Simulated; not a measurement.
# The (110) face of bcc W (6-atom slab): surface electronic structure, part 3 of 3

How far below the vacuum do the levels of the (110) face of bcc W (6-atom slab) lie, and where along the normal do they sit? Spin–orbit coupling is left out of the bands unless a step names it.

From the literature, measured:
- Work function, clean W(110), literature thermionic value: 5.25 eV (thermionic emission (literature); single crystal used for calibration; Literature thermionic value used here to calibrate the spectrometer). Quoted in “Viable thermionic emission from graphene-covered metals”, 2012, arxiv:1204.5260.
- Relaxation, clean W(110), change of first interlayer spacing d12: -3.1 % (earlier experiment quoted in table; clean W(110) surface; quoted from earlier experiment; caption says percentage is of the bulk lattice constant, not explicitly of the interlayer spacing). Quoted in “Strain relaxation in small adsorbate islands: O on W(110)”, 2008, arxiv:0804.3953.
- Work function, clean W(110): 5.22 eV (Literature experimental value quoted in the paper's theory part, without source or temperature). Quoted in “Observation of hydrogen-induced Dzyaloshinskii-Moriya interaction and reversible switching of magnetic chirality”, 2021, arxiv:2103.01166.

DFT, PBEsol, plane-wave PAW, default files, scalar-relativistic.

So far, work function, upper face (eV): step 2 (relaxing the atoms) 4.89; step 3 (layer-resolved bands, DOS and potential) 4.88.

**4. Core levels by total-energy differences**

System of this step: W. The cell holds 12 atoms: 12 W. Its edges and angles: a = 5.481 Å, b = 4.476 Å, c = 27.189 Å, α = 90.0°, β = 90.0°, γ = 144.7°. It derives from W. How the cell was made: stoichiometric; both faces alike. Regions: L1, 2 atoms (2 W); L2, 2 atoms (2 W); L3, 2 atoms (2 W); mid, 2 atoms (2 W); rest, 4 atoms (4 W). Vacuum lies along c.

XPS shifts tell sites apart. Each chosen atom gets a core hole in a self-consistent pass of its own, in a cell repeated 2×1×1 to part the hole from its images.

input.yaml

```yaml
crystal:
  lattice:
    - [5.4814038702, 0.0, 0.0]
    - [-3.6542692468, 2.5839585647, 0.0]
    - [0.0, 0.0, 27.1888687968]
  atoms:
    - { symbol: W_h, position: [0.5, 1.0, 0.7019046823] }
    - { symbol: W, position: [1.0, 1.0, 0.7019046823] }
    - { symbol: W_h, position: [0.5, 0.5, 0.6232014605] }
    - { symbol: W, position: [1.0, 0.5, 0.6232014605] }
    - { symbol: W_h, position: [0.5, 1.0, 0.541152388] }
    - { symbol: W, position: [1.0, 1.0, 0.541152388] }
    - { symbol: W_h, position: [0.5, 0.5, 0.458847612] }
    - { symbol: W, position: [1.0, 0.5, 0.458847612] }
    - { symbol: W, position: [0.5, 1.0, 0.3767985395] }
    - { symbol: W, position: [1.0, 1.0, 0.3767985395] }
    - { symbol: W, position: [0.5, 0.5, 0.2980953177] }
    - { symbol: W, position: [1.0, 0.5, 0.2980953177] }
kpoints:
  mp_grid: { grid: [14, 14, 1] }
scf:
  occupations: { method: fermi_dirac, width: 0.05 }
  n_extra_bands: 8
hamiltonian:
  xc: pbesol
  pseudopotentials: { kind: paw }
output:
  forces: true
  write_potential: true
  volumetric_format: []
  core_levels:
    shells: { W_h: "4f" }
    counted_from: fermi_level
    add_spin: always
```

Launch:

```
$ dft run input.yaml --threads 4 --pin off --max-ram 8192MiB --backend cpu --events-out ev --progress --plain --runs-dir out
```

Numbers of over 12 decimals in the logs are rounded to 6 here.

The program printed:

```text
[...]
Crystal: 12 atoms, lattice volume = 385.096 Å³
Basis set: ecut = 420 eV, 7535 PW (Γ), exchange–correlation on 80×60×384 points (8 copies of the dense FFT grid, shifted against one another)
Bands: 92, of which v1, the nominal top of the filled ones, is band 84 counted from 1 (83 counted from 0)
Symmetry: 4 space group operations
[...]
k-points: 64 of 196
[...]
SCF iter   1: F=—  HF=-123072.580522 eV  |F-HF|=—  |Δ(HF+E_count)|=         —  Δρ=6.75e-3  dr2=1.63e0  ethr=1.77e-3  ⟨swp⟩=8.9  Hψ=29128  notcnv=0
[...]
SCF iter   8: F=-123072.511912 eV  HF=-123072.511912 eV  |F-HF|=1.63e-8  |Δ(HF+E_count)|=   1.79e-7  Δρ=2.09e-6  dr2=3.83e-8  ethr=5.95e-11  ⟨swp⟩=17.2  Hψ=55317  notcnv=0
SCF 1 converged in 8 iterations: F = -123072.511912 eV  dr2 = 3.83e-8
[...]
── core hole 1/4: 4f of W_h 0 ──
── 4f of W_h 0: 32.077 eV over the cell without the hole, in 14 iterations ──
── core hole 2/4: 4f of W_h 2 ──
── 4f of W_h 2: 32.385 eV over the cell without the hole, in 13 iterations ──
── core hole 3/4: 4f of W_h 4 ──
── 4f of W_h 4: 32.384 eV over the cell without the hole, in 11 iterations ──
── core hole 4/4: 4f of W_h 6 ──
── 4f of W_h 6: 32.384 eV over the cell without the hole, in 11 iterations ──
SCF converged after 8 iterations
Free energy (F): -123072.511912 eV
[...]
Internal energy: -123072.448432 eV  (E = F + TS)
E sigma→0 (E₀):  -123072.480172 eV
Entropy (-TS):   -0.063480 eV (-5.290 meV/atom)
Fermi energy:    8.695288 eV
[...]
--- Forces (eV/Å), atoms counted from 1 ---
  atom   1  W_h     0.00000000     0.00000000     0.02093056
  atom   2  W       0.00000000     0.00000000     0.02093044
  atom   3  W_h     0.00000000    -0.00000000    -0.02261981
  atom   4  W       0.00000000    -0.00000000    -0.02262058
  atom   5  W_h     0.00000000    -0.00000000    -0.11630023
  atom   6  W       0.00000000    -0.00000000    -0.11630109
  atom   7  W_h    -0.00000000     0.00000000     0.11631673
  atom   8  W      -0.00000000     0.00000000     0.11631615
  atom   9  W       0.00000000     0.00000000     0.02258378
  atom  10  W       0.00000000     0.00000000     0.02258334
  atom  11  W       0.00000000    -0.00000000    -0.02090624
  atom  12  W      -0.00000000    -0.00000000    -0.02090595
  max |Σ_I F_I| component: 7.09e-6 eV/Å
--- Band table (eV; the first three rows and the last of 64) ---
  k-point 0: bands = [... 80 lower, 8.2254, 8.8413, 8.9913, 9.2441, 9.3477, 9.4626, 9.5698, 9.7924, ... 4 higher]
  k-point 1: bands = [... 80 lower, 8.4589, 8.4954, 8.5633, 9.0872, 9.4617, 9.6054, 9.6176, 9.7700, ... 4 higher]
  k-point 2: bands = [... 80 lower, 8.0629, 8.3405, 8.3591, 8.9944, 9.0255, 9.1695, 9.2590, 9.9190, ... 4 higher]
  k-point 63: bands = [... 80 lower, 7.9983, 7.9983, 8.0575, 8.0575, 8.2004, 8.2004, 8.5884, 8.5884, ... 4 higher]
--- Core levels from the Fermi level (as output.core_levels.counted_from types it; a hole's nearest image at 3.2 Å) ---
  the holes have spin, as output.core_levels.add_spin types it
  atom         alike  shell      binding/eV   shift/eV difference/eV images/eV   SCF
  W_h 0            1     4f          32.077     +0.000        32.077         –    14
  W_h 2            1     4f          32.385     +0.308        32.385         –    13
  W_h 4            1     4f          32.384     +0.307        32.384         –    11
  W_h 6            1     4f          32.384     +0.307        32.384         –    11
  the dataset of W_h with a 4f hole: scattering error 0.074 eV; outside its bounds: its channels together can move a line by 0.076 eV; free atom: scalar-relativistic, large and small components
  the two lines of W_h's 4f: 4f5/2 +1.218 eV and 4f7/2 -0.914 eV off its levels, 3 : 4 in strength
```

The job ended after 11 min (4 threads of Intel Xeon at 2.80GHz (Skylake/Cascade Lake), shared host; peak memory 3.3 GiB).

Numbers from this step:

| Property | Result |
| --- | --- |
| free energy | -123072.5119 eV |
| energy at zero smearing | -123072.4802 eV |
| smearing term TS | 0.06348 eV |
| Fermi energy | 8.695 eV |
| symmetry operations | 4 |
| work function, upper face | 4.876 eV |
| work function, lower face | 4.876 eV |

Each level is the free energy with the hole less that without it. The electron goes to the Fermi level, so the difference is a binding energy from E_F. The hole's nearest image is 3.2 Å away, so near that the screening clouds of neighbouring holes overlap.

| atom | region | shell | level (eV) | shift (eV) | j lines (eV) | doubts |
| --- | --- | --- | --- | --- | --- | --- |
| W1 | layer 1 | 4f | 32.08 | -0.31 | 33.30 / 31.16 | dataset error 0.07 eV |
| W3 | layer 2 | 4f | 32.39 | +0.00 | 33.60 / 31.47 | dataset error 0.07 eV |
| W5 | layer 3 | 4f | 32.38 | -0.00 | 33.60 / 31.47 | dataset error 0.07 eV |
| W7 | middle | 4f | 32.38 | +0.00 | 33.60 / 31.47 | dataset error 0.07 eV |

Levels of p, d and f shells are means over their two j lines, weighted by degeneracy; the splitting comes from the atom's own solve. Shifts count from the last listed atom of each element.

The W 4f lines of the listed atoms alone (other atoms of the cell aren't counted), as Gaussians 0.3 eV wide, no depth weighting. The intensity by W 4f level; read off at these points:

| W 4f level (eV) | intensity (%) |
| --- | --- |
| 30.500 | 0 |
| 30.750 | 0.174 |
| 31.000 | 14.5 |
| 31.250 | 48.0 |
| 31.462 | 100.0 |
| 31.500 | 96.2 |
| 31.750 | 8.98 |
| 32.000 | 0.0186 |
| 32.250 | 0 |
| 32.500 | 0 |
| 32.750 | 0.00270 |
| 33.000 | 1.69 |
| 33.250 | 24.6 |
| 33.500 | 59.9 |
| 33.601 | 75.0 |
| 33.750 | 37.9 |
| 34.000 | 0.591 |
| 34.250 | 2.0e-4 |

**5. Summary of results**

| Quantity | Value |
| --- | --- |
| work function | 4.88 eV |
| W 5d centre of the filled part above −10 eV, from the plotted curve, layer 3 | -3.20 eV |
| W 5d centre of the filled part above −10 eV, from the plotted curve, middle | -3.20 eV |
| W 5d centre of the filled part above −10 eV, from the plotted curve, layer 1 | -2.46 eV |
| W core shifts among the listed atoms, from the last listed one | -0.31 to +0.00 eV |

In words: The Fermi level of the (110) face of bcc W (6-atom slab) lies 4.88 eV below the vacuum. No level with weight over 0.3 between −3.0 and 0.4 eV at the labelled points has over 36 % of its weight in the top region and under 6 % in the middle, the test used here for a surface state; levels near these limits can still be surface states of a thicker slab. Core shifts: W -0.31 to +0.00 eV. Among the sites run, the most bound W 4f level is that of W3 (layer 2), tied with W5 and W7, bonded to 14 W; the least bound, 0.31 eV shallower, that of W1 (layer 1), bonded to 10 W. At 21.2 eV the valence spectrum has its highest listed peaks within 10.8 eV at 2.0 eV (W 5d), 3.0 eV (W 5d) and 4.6 eV (W 5d). At 1486.7 eV the valence spectrum has its highest listed peaks within 10.9 eV at 2.0 eV (W 5d), 3.0 eV (W 5d) and 4.6 eV (W 5d). The shell named is the one with most of the intensity, cross sections included, not always the one with most states there. Against experiment, the work function is 4.88 eV here and 5.25 eV measured (quoted in “Viable thermionic emission from graphene-covered metals”, 2012, arxiv:1204.5260), 0.37 eV lower in the calculation. Papers on this face give 5.22 to 5.25 eV, so a single measurement carries that much doubt. Small or evenly spaced maxima in the DOS and spectra can be ripples of the k-mesh or the slab's few quantum-well levels. Spin–orbit coupling is left out, which matters for the heavy atoms here. The slab's own atoms span 11.0 Å, so bulk bands appear as a few quantum-well levels, and states of the two faces can mix.

[Logs are printed without paths, hosts, clocks, repeated set-up lines and the standing remarks that a program may print on its own settings, such as how far it seeks lower states.]

[Hosts, paths, dates, database ids (printed as entryN), source tags and the programs' standing remarks are cut or masked in the printed files.]

[Maps of the electrostatic potential energy from the program leave out the sawtooth potential of an applied field or a dipole correction, so their vacuum need not be flat; work functions include it.]
